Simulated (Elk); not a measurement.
# LaCoSi: which magnetic order is lowest, part 2 of 3

Does LaCoSi prefer parallel or opposed moments, or none?

Elk 11.2.3 (patched build); PBE; all-electron APW+lo, Dirac cores, scalar-relativistic bands.

So far. Step 2 (Run 1 (ferro ++)): After 25 cycles the largest moment stands at 0.423 μB.

### 3. Run 2 (antiferro +-)

An opposed order shows whether the pairs that it reverses prefer unlike signs.

The input, elk.in:

```
tasks
  0

xctype
  20

rgkmax
  7.0

nempty
  8

swidth
  0.002

reducebf
  0.5

epsengy
  1e-05

maxscl
  100

lmaxi
  3

spinpol
  .true.

sppath
  './'

avec
  7.67442470372 0.00000000000 0.00000000000
  0.00000000000 7.67442470372 0.00000000000
  0.00000000000 0.00000000000 13.80308569512

atoms
  3
  'La.in'
  2
  0.0000000000 0.5000000000 0.3048198100   0.000000 0.000000 0.000000
  0.5000000000 0.0000000000 0.6951801900   0.000000 0.000000 0.000000
  'Co.in'
  2
  0.0000000000 0.0000000000 0.0000000000   0.000000 0.000000 -0.150000
  0.5000000000 0.5000000000 0.0000000000   0.000000 0.000000 0.150000
  'Si.in'
  2
  0.0000000000 0.5000000000 0.8459980400   0.000000 0.000000 0.000000
  0.5000000000 0.0000000000 0.1540019600   0.000000 0.000000 0.000000

ngridk
  6 6 6
```

On the command line:

```console
$ OMP_NUM_THREADS=4 elk
```

Numbers of over 12 decimals in the logs are rounded to 6 here.

The program printed:

```text
Warning(init1): few empty states an atom for a second variation :    8.000000000
 they are its basis, with spin, DFT+U, afieldc (12 by default), in Hartree-Fock and RDMFT; 30 and more for pressures
Info(gndstate): no moment of its own; a second start begins; STATE.OUT holds the state before
Info(gndstate): the second start gave no lower state; one of another order, or behind a
 stronger field, isn't excluded
Warning(gndstate): core states of species 1 leak from the muffin-tin :   0.2205154366E-03
Warning(gndstate): core states of species 2 leak from the muffin-tin :   0.9813636776E-03
Warning(gndstate): core states of species 3 leak from the muffin-tin :   0.2567799590E-02

--- INFO.OUT ---
┌─────────────────────────┐
│ Elk code version 11.2.3 │
└─────────────────────────┘

All units are atomic (Hartree, Bohr, etc.)

┌─────────────────────────────────────────────────┐
│ Ground-state run starting from atomic densities │
└─────────────────────────────────────────────────┘

Lattice vectors :
   7.674424704       0.000000000       0.000000000
   0.000000000       7.674424704       0.000000000
   0.000000000       0.000000000       13.80308570

Species : 1 (La)
 parameters loaded from : La.in
 name : lanthanum
 nuclear charge    :   -57.00000000
 electronic charge :    57.00000000
 atomic mass :    253209.2366
 muffin-tin radius :    2.800000000
 number of radial points in muffin-tin :   1393
 inner part over the whole radius :   0.9924947902E-02
 number on inner part of muffin-tin    :    996
 approximate nuclear radius :   0.9226798129E-04
 number of mesh points to nuclear radius :    505
 atomic positions (lattice), magnetic fields (Cartesian) :
  1 :   0.25000000  0.25000000  0.30481981    0.00000000  0.00000000  0.00000000
  2 :  -0.25000000 -0.25000000 -0.30481981    0.00000000  0.00000000  0.00000000

Species : 2 (Co)
 parameters loaded from : Co.in
 name : cobalt
 nuclear charge    :   -27.00000000
 electronic charge :    27.00000000
 atomic mass :    107428.6517
 muffin-tin radius :    2.262606570
 number of radial points in muffin-tin :    993
 inner part over the whole radius :   0.9857970795E-02
 number on inner part of muffin-tin    :    699
 approximate nuclear radius :   0.7243775530E-04
 number of mesh points to nuclear radius :    334
 atomic positions (lattice), magnetic fields (Cartesian) :
  1 :   0.25000000 -0.25000000  0.00000000    0.00000000  0.00000000 -0.15000000
  2 :  -0.25000000  0.25000000  0.00000000    0.00000000  0.00000000  0.15000000

Species : 3 (Si)
 parameters loaded from : Si.in
 name : silicon
 nuclear charge    :   -14.00000000
 electronic charge :    14.00000000
 atomic mass :    51196.73458
 muffin-tin radius :    2.074056022
 number of radial points in muffin-tin :    793
 inner part over the whole radius :   0.9886852211E-02
 number on inner part of muffin-tin    :    552
 approximate nuclear radius :   0.5963282101E-04
 number of mesh points to nuclear radius :    247
 atomic positions (lattice), magnetic fields (Cartesian) :
  1 :   0.25000000  0.25000000 -0.15400196    0.00000000  0.00000000  0.00000000
  2 :  -0.25000000 -0.25000000  0.15400196    0.00000000  0.00000000  0.00000000

Total number of atoms per unit cell :    6
Total muffin-tin volume :    355.6881563
 ratio of muffin-tin to unit cell volume :   0.4375236779

Spin treatment :
 spin-polarised
 global magnetic field (Cartesian) :    0.000000000       0.000000000       0.000000000
 collinear magnetisation in z-direction

Number of Bravais lattice symmetries :   16
Number of crystal symmetries         :   16
Crystal has inversion symmetry
Real symmetric eigensolver will be used

k-point grid :      6     6     6
k-point offset :    0.000000000       0.000000000       0.000000000
k-point set is reduced with full crystal symmetry group
Total number of k-points :       40

Muffin-tin radius times maximum |G+k| :    7.000000000
 using average radius
Maximum |G+k| for APW functions       :    2.942551890
Maximum (1/2)|G+k|²                   :    4.329305814
Maximum |G| for potential and density :    12.00000000
Constant for pseudocharge density :    8
 order of it for each species :   15  15  15
 order of it for pair densities of each species (exact exchange by exxq0 0: 15) :   14   8   6
Radial integration step length :    1

G-vector grid sizes :     30    30    54
Number of G-vectors :    23773

Maximum angular momentum used for
 APW functions            :    8
 outer part of muffin-tin :    6
 inner part of muffin-tin :    3

Number of empty states         :     48
Total number of valence states :    158
Total number of core states    :    136

Third-order local-orbitals added for an l without core states : T
Total number of local-orbitals :     78

Exchange-correlation functional :     20     0     0
 Perdew-Burke-Ernzerhof, Phys. Rev. Lett. 77, 3865 (1996)
 gradient requirement :    1
 generalised gradient approximation (GGA)

Smearing type :    3
 Fermi-Dirac
Smearing width :   0.2000000000E-02
Effective electronic temperature (K) :    631.5500496

Mixing type :    3
 Broyden mixing, J. Phys. A: Math. Gen. 17, L317 (1984)

Kohn-Sham potential initialised from atomic data

┌──────────────────────────────┐
│ Self-consistent loop started │
└──────────────────────────────┘

┌─────────────────┐
│ Loop number : 1 │
└─────────────────┘

Energies :
 Fermi                       :     0.175627
 sum of occupied eigenvalues :     -12426.305314823
 electron kinetic            :      21606.980425403
 core electron kinetic       :      21209.249517275
 Coulomb                     :     -41400.284814359
 Coulomb potential           :     -33232.862850816
 nuclear-nuclear             :     -2021.6898238667
 electron-nuclear            :     -45567.785811184
 Hartree                     :      6189.1908206919
 Madelung                    :     -24783.853388951
 xc potential                :     -800.32234870265
 xc effective B-field        :    -0.32509506302641E-01
 external B-field            :      0.000000
 exchange                    :     -561.20696738693
 correlation                 :     -9.980832
 electron entropic           :    -0.14595042010477E-02
 total energy                :     -20364.493647769
 (external B-field energy excluded from total)

Density of states at Fermi energy :    115.7021355
 (states/Hartree/unit cell)

Estimated indirect band gap :   0.2219303370E-03
 from k-point 31 to k-point 19
Estimated direct band gap   :   0.7700530612E-02
 at k-point 38

Charges :
 core                        :    136.0000000
 valence                     :    60.00000000
 interstitial                :    9.373487212
 muffin-tins (core leakage)
  species : 1 (La)
   atom 1                    :    54.25501640     (  0.2277686389E-03)
   atom 2                    :    54.25501640     (  0.2277686389E-03)
  species : 2 (Co)
   atom 1                    :    27.01349876     (  0.9947857982E-03)
   atom 2                    :    27.01349876     (  0.9947857982E-03)
  species : 3 (Si)
   atom 1                    :    12.04474124     (  0.2674130024E-02)
   atom 2                    :    12.04474124     (  0.2674130024E-02)
 total in muffin-tins        :    186.6265128
 total calculated charge     :    195.9918184
 total charge                :    196.0000000
 error                       :   0.8181616763E-02

Moments :
 interstitial                :   0.2274102291E-17
 muffin-tins
  species : 1 (La)
   atom 1                    :  -0.6405934023E-20
   atom 2                    :   0.6405934023E-20
  species : 2 (Co)
   atom 1                    :   0.8588376267
   atom 2                    :  -0.8588376267
  species : 3 (Si)
   atom 1                    :  -0.1828345434E-19
   atom 2                    :   0.1828345434E-19
 total in muffin-tins        :    0.000000000
 total moment                :   0.2274102291E-17

[... earlier loops left out ...]

┌──────────────────┐
│ Loop number : 55 │
└──────────────────┘

Energies :
 Fermi                       :     0.326504
 sum of occupied eigenvalues :     -12402.228311430
 electron kinetic            :      21597.537751535
 core electron kinetic       :      21208.362086575
 Coulomb                     :     -41390.406190359
 Coulomb potential           :     -33257.350667994
 nuclear-nuclear             :     -2021.6898238667
 electron-nuclear            :     -45523.290007341
 Hartree                     :      6154.5736408484
 Madelung                    :     -24761.730856362
 xc potential                :     -742.41539497095
 xc effective B-field        :    -0.12832531003724E-09
 external B-field            :      0.000000
 exchange                    :     -559.62684026405
 correlation                 :     -9.973071
 electron entropic           :    -0.17031386449912E-02
 total energy                :     -20362.470052765
 (external B-field energy excluded from total)

Density of states at Fermi energy :    132.4227879
 (states/Hartree/unit cell)

Estimated indirect band gap :   0.7686796273E-03
 from k-point 20 to k-point 28
Estimated direct band gap   :   0.4272585658E-02
 at k-point 15

Charges :
 core                        :    136.0000000
 valence                     :    60.00000000
 interstitial                :    10.49805932
 muffin-tins (core leakage)
  species : 1 (La)
   atom 1                    :    54.68262443     (  0.2205154366E-03)
   atom 2                    :    54.68262443     (  0.2205154366E-03)
  species : 2 (Co)
   atom 1                    :    26.07937753     (  0.9813636776E-03)
   atom 2                    :    26.07937753     (  0.9813636776E-03)
  species : 3 (Si)
   atom 1                    :    11.98896838     (  0.2567799590E-02)
   atom 2                    :    11.98896838     (  0.2567799590E-02)
 total in muffin-tins        :    185.5019407
 total calculated charge     :    195.9922224
 total charge                :    196.0000000
 error                       :   0.7777586138E-02

Moments :
 interstitial                :  -0.2027324991E-21
 muffin-tins
  species : 1 (La)
   atom 1                    :  -0.1156722048E-23
   atom 2                    :   0.1156722048E-23
  species : 2 (Co)
   atom 1                    :  -0.3981030521E-04
   atom 2                    :   0.3981030521E-04
  species : 3 (Si)
   atom 1                    :  -0.5635882840E-24
   atom 2                    :   0.5635882840E-24
 total in muffin-tins        :    0.000000000
 total moment                :  -0.2027324991E-21

┌──────────────────────────────┐
│ Self-consistent loop stopped │
└──────────────────────────────┘

Warning : core states of species 1 leak from the muffin-tin :   0.2205154366E-03

Warning : core states of species 2 leak from the muffin-tin :   0.9813636776E-03

Warning : core states of species 3 leak from the muffin-tin :   0.2567799590E-02

Wrote STATE.OUT
```

The job ended after 13 min (4 threads of Arm Neoverse V1, shared host; peak memory 0.57 GiB).

The moments died away, and this build then starts once more from a stronger push, within the same count of loops. That gave no lower state.

The spin moment in the muffin-tin sphere vanishes on all atoms.

Read from the output:

```yaml
final_state: non-magnetic
```

It lies 18.6 meV a seeded atom over the first start.

### 4. Run 3 (no spin polarisation)

A run without seeds gives the energy of the state without moments.

elk.in: that of step 3 with these lines changed.

```diff
@@ -15,5 +15,2 @@
 
-reducebf
-  0.5
-
 epsengy
@@ -26,5 +23,2 @@
   3
-
-spinpol
-  .true.
 
@@ -46,4 +40,4 @@
   2
-  0.0000000000 0.0000000000 0.0000000000   0.000000 0.000000 -0.150000
-  0.5000000000 0.5000000000 0.0000000000   0.000000 0.000000 0.150000
+  0.0000000000 0.0000000000 0.0000000000   0.000000 0.000000 0.000000
+  0.5000000000 0.5000000000 0.0000000000   0.000000 0.000000 0.000000
   'Si.in'
```

On the command line:

```console
$ OMP_NUM_THREADS=4 elk
```

The program printed:

```text
Warning(gndstate): core states of species 1 leak from the muffin-tin :   0.2205154334E-03
Warning(gndstate): core states of species 2 leak from the muffin-tin :   0.9813636826E-03
Warning(gndstate): core states of species 3 leak from the muffin-tin :   0.2567799812E-02

--- INFO.OUT ---
┌─────────────────────────┐
│ Elk code version 11.2.3 │
└─────────────────────────┘

All units are atomic (Hartree, Bohr, etc.)

┌─────────────────────────────────────────────────┐
│ Ground-state run starting from atomic densities │
[...]
atom 2                    :    11.98896854     (  0.2567799812E-02)
 total in muffin-tins        :    185.5019425
 total calculated charge     :    195.9922224
 total charge                :    196.0000000
 error                       :   0.7777586895E-02

┌──────────────────────────────┐
│ Self-consistent loop stopped │
└──────────────────────────────┘

Warning : core states of species 1 leak from the muffin-tin :   0.2205154334E-03

Warning : core states of species 2 leak from the muffin-tin :   0.9813636826E-03

Warning : core states of species 3 leak from the muffin-tin :   0.2567799812E-02

Wrote STATE.OUT

[key lines of the parts left out:]
total energy                :     -20362.470045162
```

It took 39 s on 4 threads; peak memory 0.26 GiB.

Read from the output:

| Property | Result |
| --- | --- |
| density of states at the Fermi level | 4.866 states/eV/cell |
| final state | non-magnetic (no spin polarisation) |

It lies 18.7 meV a seeded atom over the first start.

### 5. Ranking

These are free energies at a smearing of 0.0544 eV, so its entropy term is in the differences. They are divided by the number of seeded atoms, so that cells of unlike size compare.

Orders:

| start | final state | typed order kept | energy over the lowest (meV a seeded atom) | largest sphere moment (μB) | net moment (μB a primitive cell) | DOS at the Fermi level (states/eV a primitive cell) | mesh matched | CPU time (s) |
| --- | --- | --- | --- | --- | --- | --- | --- | --- |
| ferro ++ | ferromagnetic | yes | 0 | 0.4233 | 0.6785 | 3.202 | yes | 1476 |
| antiferro +- | non-magnetic | no | 18.62 | 0 | 0 | 4.866 | yes | 3182 |
| no spin polarisation | non-magnetic | - | 18.73 | 0 | 0 | 4.866 | yes | 148.1 |

[end of part 2 of 3]

[Logs and program files are shortened in this print: banners, set-up blocks, solver, clock and traceback lines can be left out without a mark of their own.]

[Logs are printed without paths, hosts, clocks, repeated set-up lines and the standing remarks that a program may print on its own settings, such as how far it seeks lower states.]

[Hosts, paths, dates, database ids (printed as entryN), source tags and the programs' standing remarks are cut or masked in the printed files.]

[Where a cell is said to come from a database of computed structures, the database is the Materials Project.]
